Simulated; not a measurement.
# AlP: second-harmonic generation and kin

Aim: the second-order susceptibility of AlP, which has no centre of inversion. The cell comes from an older database entry, whose edges can differ from later determinations, mostly by under a per cent.

Calculated with an electronic-structure code; DFT, PBE, plane-wave PAW, default files, scalar-relativistic, independent-particle optical response without local fields.

Most raw output is cut from this account.

The database entry behind the starting cell differs from later determinations by our own check (0.1 to 0.3 % short, probably kX units), so it need not match the best structure at ambient conditions.

**1. The starting structure**

Symmetry: F-43m, No. 216, cubic system. The conventional cell has a = 5.451 Å, b = 5.451 Å, c = 5.451 Å, α = 90.00°, β = 90.00°, γ = 90.00°. Nearest to P lie 4 Al at 2.36 Å. Al has 4 P at 2.36 Å nearest. Farther neighbours are not listed.

**2. Ground state and bands**

The self-consistent density comes first; it also tells whether there is a gap, which decides the occupations and the need for a Drude term.

This step: DFT, PBE, plane-wave PAW, default files, scalar-relativistic, ground state.

input.yaml reads:

```yaml
crystal:
  lattice:
    - [0.0, 2.7255, 2.7255]
    - [2.7255, 0.0, 2.7255]
    - [2.7255, 2.7255, 0.0]
  atoms:
    - { symbol: P, position: [0.75, 0.75, 0.75] }
    - { symbol: Al, position: [0.0, 0.0, 0.0] }
kpoints:
  mp_grid: { grid: [7, 7, 7] }
  band_path:
    path:
      - [[0.0, 0.0, 0.0], [0.5, 0.0, 0.5], [0.5, 0.25, 0.75], [0.375, 0.375, 0.75], [0.0, 0.0, 0.0], [0.5, 0.5, 0.5], [0.625, 0.25, 0.625], [0.5, 0.25, 0.75], [0.5, 0.5, 0.5], [0.375, 0.375, 0.75]]
      - [[0.625, 0.25, 0.625], [0.5, 0.0, 0.5]]
    npoints: 6
scf:
  occupations: { method: fermi_dirac, width: 0.05 }
  n_extra_bands: 6
hamiltonian:
  xc: pbe
  pseudopotentials: { kind: paw }
output:
  forces: true
  stress: true
  populations: true
  write_bands: true
  write_density: true
  write_potential: true
  elf: true
  volumetric_format: npy
```

On the command line:

```
$ dft run input.yaml --threads 4 --pin off --max-ram 8192MiB --backend cpu --events-out ev --progress --plain --runs-dir out
```

It took 0.55 s on 4 threads of Intel Xeon Platinum 8375C at 2.90GHz (Ice Lake), shared host; peak memory 0.36 GiB.

Numbers from this step:

- free energy: -1294.4308 eV
- Fermi energy: 5.931 eV
- gap by band count: 1.700 eV
- electrons: 8
- symmetry operations: 24
- pressure: 2.751 GPa
- volume: 40.49 Å³
- gap on the path: 1.571 eV
- least direct gap on the path: 3.350 eV

There is a gap, 1.57 eV on the path. The cell is left with a pressure of 2.8 GPa, as it stands unrelaxed at this level.

**3. Spectrum**

With the density converged, the vertical transitions are summed over the zone.

This step: DFT, PBE, plane-wave PAW, default files, scalar-relativistic, independent-particle optical response without local fields.

input.yaml, the sections that differ from step 2:

```yaml
kpoints:
  mp_grid: { grid: [7, 7, 7] }
scf:
  occupations: { method: fixed }
output:
  optics:
    e_range: [0, 20]
    de: 0.05
    sigma: 0.1
    nscf_kmesh: { grid: [8, 8, 8] }
    bands: { spectra_wanted_up_to: 20 }
# crystal, hamiltonian: as in step 2
```

It took 2.2 s on 4 threads; peak memory 0.52 GiB.

Numbers from this step:

* electronic dielectric constant ε∞, mean over x, y and z (by symmetry where fewer were run): 8.704
* absorption onset, first axis (α over 10⁴ cm⁻¹, or the direct gap if that lies higher): 3.413 eV
* main peak of Im epsilon, first axis: 4.536 eV
* centre of weight of the strongest loss peak in the window: 17.03 eV
* photocurrent from vertical transitions in a film 500 nm thick on a perfect mirror (two passes), AM1.5G, no front reflection, all carriers collected: 0.6009 mA/cm²
* least direct gap on the mesh: 3.350 eV
* bands summed: 23
* spectra valid up to: 26.10 eV
* program's estimate of the k-sum error in Im epsilon: 0.2 %
* electrons in the f-sum: 7.059

The Im ε, any direction has structure finer than the step of the table below, so its rows give means over 0.5 eV, whole bins alone (the curve runs from 0 to 20 eV). Peaks (eV: height): 4.55: 40.3, 5.55: 18.9.

The Im ε, any direction by photon energy; means over each step:

photon energy (eV), Im ε, any direction and a bar:
```
      3.0        0.0 
      3.5        2.0 ##
      4.0       16.9 ###############
      4.5       33.8 ##############################
      5.0       16.8 ###############
      5.5       15.4 ##############
      6.0       10.2 #########
      6.5        7.1 ######
      7.0        5.2 #####
      7.5        3.9 ###
      8.0        3.2 ###
      8.5        2.4 ##
      9.0        2.1 ##
      9.5        1.5 #
     10.0        1.3 #
     10.5        1.0 #
     11.0        0.7 #
     11.5        0.6 
     12.0        0.5 
     12.5        0.4 
     13.0        0.4 
     13.5        0.3 
     14.0        0.3 
     14.5        0.3 
     15.0        0.3 
     15.5        0.2 
     16.0        0.2 
     16.5        0.2 
     17.0        0.1 
     17.5        0.1 
     18.0        0.1 
     18.5        0.1 
     19.0        0.1 
     19.5        0.1
```

**4. Second-order susceptibility**

The static χ(2) follows from first-order wave functions by the 2n+1 theorem, local fields included.

This step: DFT, PBE, plane-wave PAW, default files, scalar-relativistic, static second-order response by perturbation theory.

input.yaml, the sections that differ from step 3:

```yaml
dielectric:
  raman: true
# crystal, kpoints, scf, hamiltonian: as in step 3
# output: removed
```

Elapsed: 32 s, on 4 threads; peak memory 0.7 GiB; 2 min of CPU time.

Numbers from this step:

```
largest chi(2) component at low energy : 40.70 pm/V
```

Static second-order susceptibility; symmetry ties some of these components together. Chi2, by row:

```tsv
component	χ(2) (pm/V)	d (pm/V)
xyz	-40.7	-20.35
```

**5. Outcome**

| Item | Value |
| --- | --- |
| gap on the path | 1.57 eV |
| least direct gap on the path | 3.35 eV |
| electronic dielectric constant ε∞, mean over x, y and z (by symmetry where fewer were run) (independent particles) | 8.70 |
| absorption onset, first axis (α over 10⁴ cm⁻¹, or the direct gap if that lies higher) | 3.41 eV |
| main peak of Im epsilon, first axis | 4.54 eV |
| centre of weight of the strongest loss peak in the window, first axis | 17.0 eV |
| photocurrent from vertical transitions in a film 500 nm thick on a perfect mirror (two passes), AM1.5G, no front reflection, all carriers collected | 0.601 mA/cm² |
| largest chi(2) component at low energy (second-order susceptibility) | 40.7 pm/V |

The largest component at low energy is 40.7 pm/V. In the base spectrum excitons and phonon-assisted transitions are missing, and so are local fields; PBE gaps are as a rule too small, which pulls the onset down and ε∞ up. In the base run ε includes the program's bounded estimate of what the bands above those summed add.

[Logs are printed without paths, hosts, clocks, repeated set-up lines and the standing remarks that a program may print on its own settings, such as how far it seeks lower states.]

[Hosts, paths, dates, database ids (printed as entryN), source tags and the programs' standing remarks are cut or masked in the printed files.]
